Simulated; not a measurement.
# CaO (Fm-3m): K_Ca, q = +1, part 2 of 2

One charge state (+1) of a substitutional impurity in CaO (Fm-3m), run in a cell of 54 host atoms with 1 Ca taken out and 1 K put in.

Plane-wave PAW DFT, r2SCAN; relaxation and single points of a defect supercell at fixed charge in a uniform background.

So far: The starting structure; Relaxing the atoms, r2SCAN.

## 3. Levels and charges at this geometry

Level of this step: plane-wave PAW DFT, r2SCAN; single point of a charged defect supercell on the structure relaxed with r2SCAN; PAW set soft_1.

Defect states can disperse in a cell of this size, so the energy is taken again at a 2×2×2 shifted mesh, on the relaxed structure. This run also reports how far each state near the gap is spread, and the spin density at the nuclei.

The sampling is now a 2×2×2 shifted mesh.

qp1_M2.point/input.yaml

```yaml
crystal:
  checkpoint: "../qp1_M2.relax.run"
  host: checkpoint
total_charge: 1
basis:
  ecutwfc: 500
  xc_grid: 2
hamiltonian:
  xc: r2scan
  pseudopotentials: { kind: paw, paw: { folder: soft_1 } }
kpoints:
  mp_grid: { grid: [2, 2, 2], shift: [0.5, 0.5, 0.5] }
magnetization:
  spin_polarized: true
  initial_magnetization: 2
  spin_locking: { lock_magnetization: hard }
scf:
  occupations: { method: fermi_dirac, width: 0.01 }
  max_iter: 60
output:
  forces: true
  eigenvalues: true
  charged_corrections:
    epsilon: 3.85
    static_epsilon: 16.67
    defect_position: [0.666667, 0.666667, 0.333333]
  eigenstates: { localisation: true }
  populations: true
  efg: {}
checkpoint:
  read: "../qp1_M2.relax.run"
  write: "../qp1_M2.point.run"
  compress: false
  write_wavefunctions: false
  write_every: 100000
```

On the command line:

```sh
$ dft run input.yaml --threads 4 --pin off --max-ram 15073MiB --backend cpu --events-out ev --progress --plain --runs-dir out
```

Numbers of over 12 decimals in the logs are rounded to 6 here.

What it wrote:

```text
[...]
crystal.checkpoint: the structure is that of <dir>, a `relax` run, at its step 4: its result, under r2scan at a charge of 1 e; 54 atoms read, 0 with a starting moment; crystal.structure_sha256 for this input is
[...]
Crystal: 54 atoms, lattice volume = 744.345 Å³
Basis set: ecut = 500 eV, 18883 PW (Γ), exchange–correlation on 150×150×150 points (8 copies of the dense FFT grid, shifted against one another)
Bands: 270, of which v1, the nominal top of the filled ones, is band 215 counted from 1 (214 counted from 0)
Symmetry: 1 space group operations
[...]
k-points: 4 of 8 (time reversal used)
[...]
Stability of the state it starts from, as read at its close in the collinear treatment: not read, because the mixer in use, unlike msr1, does not test its closes by its own steps (another_mixer); its run was given moments
Starting moments: Σ|m| = 2 μB on 54 of 54 sites; this step starts from the density that it was given
[...]
SCF iter   1: F=—  HF=-64362.811838 eV  |F-HF|=—  |Δ(HF+E_count)|=         —  Δρ=3.11e-3 (↑3.41e-4 ↓3.11e-3)  dr2=4.67e-2  dr2_τ=6.54e-4  dr2_m=1.76e-2  M=2.000 μB ∫|m|=2.365 μB  β_m=1.20  ethr=9.60e-6  ⟨swp⟩=18.0  Hψ=21867  notcnv=0  defer=50
[...]
spin=Collinear: Kerker preconditioning applied to the charge; magnetization (m = ρ↑ − ρ↓) channel mixes plain (no charge-response kernel on spin).
SCF iter   2: F=—  HF=-64362.820187 eV  |F-HF|=—  |Δ(HF+E_count)|=   8.35e-3  Δρ=1.54e-3 (↑1.08e-3 ↓1.54e-3)  dr2=3.53e-2  dr2_τ=1.16e-4  dr2_m=4.53e-4  M=2.000 μB ∫|m|=2.352 μB  β_m=1.20  ethr=9.60e-6  ⟨swp⟩=2.8  Hψ=3467  notcnv=0  defer=298  κ⁻¹=1.0e0(r=1)
[...]
SCF iter  13: F=-64362.825500 eV  HF=-64362.825500 eV  |F-HF|=1.56e-8  |Δ(HF+E_count)|=   2.83e-8  Δρ=1.08e-6 (↑9.58e-7 ↓1.08e-6)  dr2=1.24e-8  dr2_τ=4.70e-10  dr2_m=3.26e-10  M=2.000 μB ∫|m|=2.339 μB  ethr=1.53e-11  ⟨swp⟩=3.0  Hψ=4062  notcnv=0
SCF 1 converged in 13 iterations: F = -64362.825500 eV  dr2 = 1.24e-8
[...]
this state was not tested for a lower state beside it, because the mixer in use, unlike msr1, does not test its closes by its own steps (another_mixer; see scf.mixing.algorithm and scf.lower_state_search)
SCF converged after 13 iterations
Magnetization: 2.0000 μB (216.0000 up, 214.0000 down)
Absolute magnetization: 2.3416 μB (∫|ρ↑−ρ↓|, with the PAW one-centre terms)
[...]
Per-site moments (μB) at R_I (Å): [(-0.0012255, 0.931432), (0.070385, 0.989368), (-0.00181675, 0.988893), [... 51 left out ...]
Free energy (F): -64362.825500 eV
[...]
Internal energy: -64362.819311 eV  (E = F + TS)
E sigma→0 (E₀):  -64362.822406 eV
Entropy (-TS):   -0.006189 eV (-0.115 meV/atom)
Fermi energy:    7.179546 (↑ 9.536367, ↓ 7.177298) eV
[...]
--- Forces (eV/Å), atoms counted from 1 ---
  atom   1  Ca    -0.02381407    -0.03159222     0.00924034
  atom   2  O     -0.01016634    -0.00966218    -0.00635153
  [... 6 atoms left out ...]
  atom   9  Ca    -0.03464646     0.03371273     0.00385982
  [... 5 atoms left out ...]
  atom  15  Ca     0.01447480     0.01261481     0.01374967
  [... 12 atoms left out ...]
  atom  28  O     -0.00568504    -0.01206100     0.02743469
  [... 3 atoms left out ...]
  atom  32  O     -0.02434309     0.02711535    -0.01178106
  [... 1 atom left out ...]
  atom  34  O     -0.02600686     0.02359542     0.00432839
  [... 9 atoms left out ...]
  atom  44  O      0.02505881    -0.02333617    -0.00345991
  [... 1 atom left out ...]
  atom  46  O      0.02164171    -0.02926643     0.01323602
  atom  47  Ca     0.00875322     0.02537384    -0.02801507
  [... 2 atoms left out ...]
  atom  50  O      0.00285088     0.01423952    -0.02774419
  atom  51  K     -0.00022537    -0.00104583    -0.00066341
  [... 3 atoms left out ...]
  max |Σ_I F_I| component: 4.86e-2 eV/Å
--- PAW observables at the nuclei: V_zz in 10²¹ V/m², potentials from the cell's mean, atoms counted from 1 ---
  [... 16 lines on atoms farther from the defect left out ...]
  atom   9  Ca V_zz =    +0.890114   η = 0.7794   by run symmetry: allowed
            electrostatic potential = -2216.672638 V   contact ρ = 41613.889438 e/Å³   contact ρ_s (e/Å³): all electrons -0.067118, valence -0.069467
  [... 10 lines on atoms farther from the defect left out ...]
  atom  15  Ca V_zz =    +0.903086   η = 0.5482   by run symmetry: allowed
[...]
atom  28  O  V_zz =    +0.463606   η = 0.0575   by run symmetry: allowed
[...]
atom  32  O  V_zz =    +0.462107   η = 0.0893   by run symmetry: allowed
[...]
atom  34  O  V_zz =    +0.447039   η = 0.0745   by run symmetry: allowed
[...]
atom  44  O  V_zz =    +0.455960   η = 0.0716   by run symmetry: allowed
[...]
atom  46  O  V_zz =    +0.457565   η = 0.0887   by run symmetry: allowed
[...]
atom  47  Ca V_zz =    +0.903852   η = 0.7104   by run symmetry: allowed
[...]
atom  50  O  V_zz =    +0.455470   η = 0.0600   by run symmetry: allowed
[...]
atom  51  K  V_zz =    -0.058321   η = 0.6414   by run symmetry: allowed
[...]
--- Charged-cell corrections in eV (Makov–Payne, q = +1.000 e, ε = 3.850 of the electrons, 16.670 with the ions) ---
[...]
E_corr1          = +0.595995  (monopole, q²α_M/2εL)
  F Makov-Payne    = n/a  (the rows are of the electrons' constant alone; dft place-levels tells what screens the charge)
[...]
--- Band table (eV; the first three rows and the last of 8) ---
[...]
[... further k-points left out ...]
--- Löwdin populations: 54 sites ---
  site symbol       q [e]    m [muB]
     0     Ca      8.3270    -0.0033
     1      O      7.3260     0.0742
  [... 6 atoms left out ...]
     8     Ca      8.3245    -0.0030
  [... 5 atoms left out ...]
    14     Ca      8.3247    -0.0030
  [... 12 atoms left out ...]
    27      O      7.2894     0.1528
  [... 3 atoms left out ...]
    31      O      7.2894     0.1527
  [... 1 atom left out ...]
    33      O      7.2899     0.1520
  [... 9 atoms left out ...]
    43      O      7.2897     0.1523
  [... 1 atom left out ...]
    45      O      7.2897     0.1524
    46     Ca      8.3245    -0.0030
  [... 2 atoms left out ...]
    49      O      7.2896     0.1524
    50      K      8.2296    -0.0003
  [... 3 atoms left out ...]
  spilling = 0.017487 (of n_electrons = 430.000000)
```

The job ended after 3.7 min (4 threads of Arm Neoverse V2, shared host; peak memory 5.3 GiB).

Under r2SCAN at a 2×2×2 shifted mesh the largest force component on this structure is 0.04 eV/Å.

States next to the filling edge at the first k-point, on the run's own zero (eigenstates.tsv). The participation number counts the atoms that a state is spread over, of 54; bands count from 0.

```csv
spin,band,energy (eV),occupation,participation,largest share on,share
down,208,6.990,1.00,25.1,O22,0.07
down,209,7.020,1.00,21.1,O2,0.06
down,210,7.025,1.00,25.4,O28,0.05
down,211,7.091,1.00,18.7,O32,0.11
down,212,7.092,1.00,18.6,O28,0.12
down,213,7.181,0.42,22.8,O28,0.07
down,214,7.318,0.00,25.4,O28,0.07
down,215,7.319,0.00,25.3,O32,0.08
down,216,12.124,0.00,44.6,Ca5,0.03
down,217,12.183,0.00,45.0,Ca17,0.03
down,218,12.184,0.00,45.0,Ca3,0.03
up,210,6.867,1.00,27.1,O12,0.05
up,211,6.871,1.00,27.5,O26,0.05
up,212,6.871,1.00,27.0,O30,0.06
up,213,7.019,1.00,29.1,O30,0.05
up,214,7.156,1.00,28.7,O26,0.04
up,215,7.157,1.00,28.7,O26,0.04
up,216,12.125,0.00,44.6,Ca5,0.03
up,217,12.183,0.00,45.0,Ca17,0.03
up,218,12.184,0.00,45.0,Ca3,0.03
up,219,12.649,0.00,44.8,Ca1,0.03
up,220,12.651,0.00,44.8,Ca11,0.03
```

Löwdin populations of the atoms near the centre, and their excess over far atoms of the same element, which can also hold differences between inequivalent host sites (the log counts sites from 0):

```csv
atom,distance from the centre (Å),electrons,excess
K51,0.00,8.230,-
O46,2.55,7.290,-0.036
O28,2.55,7.289,-0.036
O34,2.55,7.290,-0.035
O44,2.55,7.290,-0.036
O50,2.55,7.290,-0.036
O32,2.56,7.289,-0.036
Ca9,3.38,8.324,-0.005
```

The largest moments in the atoms' spheres: O28 0.14, O32 0.14, O50 0.14, O46 0.14, O44 0.14, O34 0.14 μB.

Contact couplings A = (2/3) μ0 ge μB gN μN ρs / (2S h), for each element's most abundant magnetic isotope:

```csv
atom,isotope,distance from the centre (Å),contact spin density (e/Å³),A (MHz)
O6,17O,7.19,0.125,-5.6
O28,17O,2.55,0.123,-5.5
O32,17O,2.56,0.123,-5.5
O50,17O,2.55,0.123,-5.5
O44,17O,2.55,0.123,-5.5
O46,17O,2.55,0.123,-5.5
O34,17O,2.55,0.123,-5.5
O2,17O,5.36,0.0646,-2.9
O4,17O,5.36,0.0645,-2.9
O24,17O,5.36,0.0641,-2.9
```

From the caveats of place-levels on the r2SCAN run of this state at a 2×2×2 shifted mesh, each cut to its opening words:

- charge +1 (2 μB): it parts from the run at its places by a charge that spreads by about 3.5 Å along one vector (1.4 Å or more is wide), by its potential at epsilon 3.85, taken [...]
- charge +1 (2 μB): a band-filling correction moves a carrier to the host's band edge, which changes its energy by -0.146 eV
- charge +1 (2 μB): its alignment with the host at atomic sites is doubtful: the cell is too small to show whether the defect's potential has decayed: take a larger one
- charge +1 (2 μB): flagged: stability check not made

## 4. What came out

```yaml
charge: +1
total_moment: 2.00 μB, locked in the input
energy_gained_in_the_first_finished_relaxation_of_this_state_as_set_up: 1.34 eV, from the randomly displaced start
largest_displacement_from_the_ideal_sites: 0.16 Å
neighbours_of_k51: O 2.55, O 2.55, O 2.55, O 2.55, O 2.55, O 2.55 Å
move_of_k51_off_its_site: 0.00 Å
states_at_the_filling_edge: filled in part
largest_moment_in_an_atom_s_sphere: 0.14 μB on O28; 6 others come within a tenth of that
```

In words: At charge +1 the cell relaxes by 1.34 eV from its start (a figure that depends in part on that start) in its first finished relaxation; after the last one (r2SCAN) atoms stand up to 0.16 Å from the ideal sites. place-levels (r2SCAN) holds charge +1 at 2 μB (lowest) and 0 μB (0.01 eV over the lowest), and puts (+1/0) at -0.01 eV (with band filling) above the valence top, with a gap of 4.20 eV. The energy fell by 1.335 eV from the randomly displaced start; against the sites as typed, O46 ends farthest off, by 0.16 Å, once the mean shift is taken out. Against a neutral run at the same places, place-levels reads the difference in charge as wide (3.48 Å where it is widest against the cell, wide from 1.44 Å); the carrier so read can be that of either run. Under r2SCAN at a 2×2×2 shifted mesh, some levels at the filling edge are filled in part, under a smearing of 0.01 eV. Under r2SCAN at a 2×2×2 shifted mesh, the place-levels run that reads this state adds a band-filling term of -0.15 eV, which it does where it finds carriers beyond a band edge of the host. Under r2SCAN the spin or a carrier reads as spread out; as far as it is, those hyperfine couplings shrink as the cell grows and aren't those of a centre alone. Keep in mind: r2SCAN makes the gap too small and tends to spread out bound carriers.

[Logs are printed without paths, hosts, clocks, repeated set-up lines and the standing remarks that a program may print on its own settings, such as how far it seeks lower states.]

[Hosts, paths, dates, database ids (printed as entryN), source tags and the programs' standing remarks are cut or masked in the printed files.]

[A defect's name tells the site on which it was built; relaxed atoms can leave that site.]

[For some hosts the program warned that the k-mesh of the response run may be too coarse for force constants and the static dielectric constant; such warnings are not shown here.]
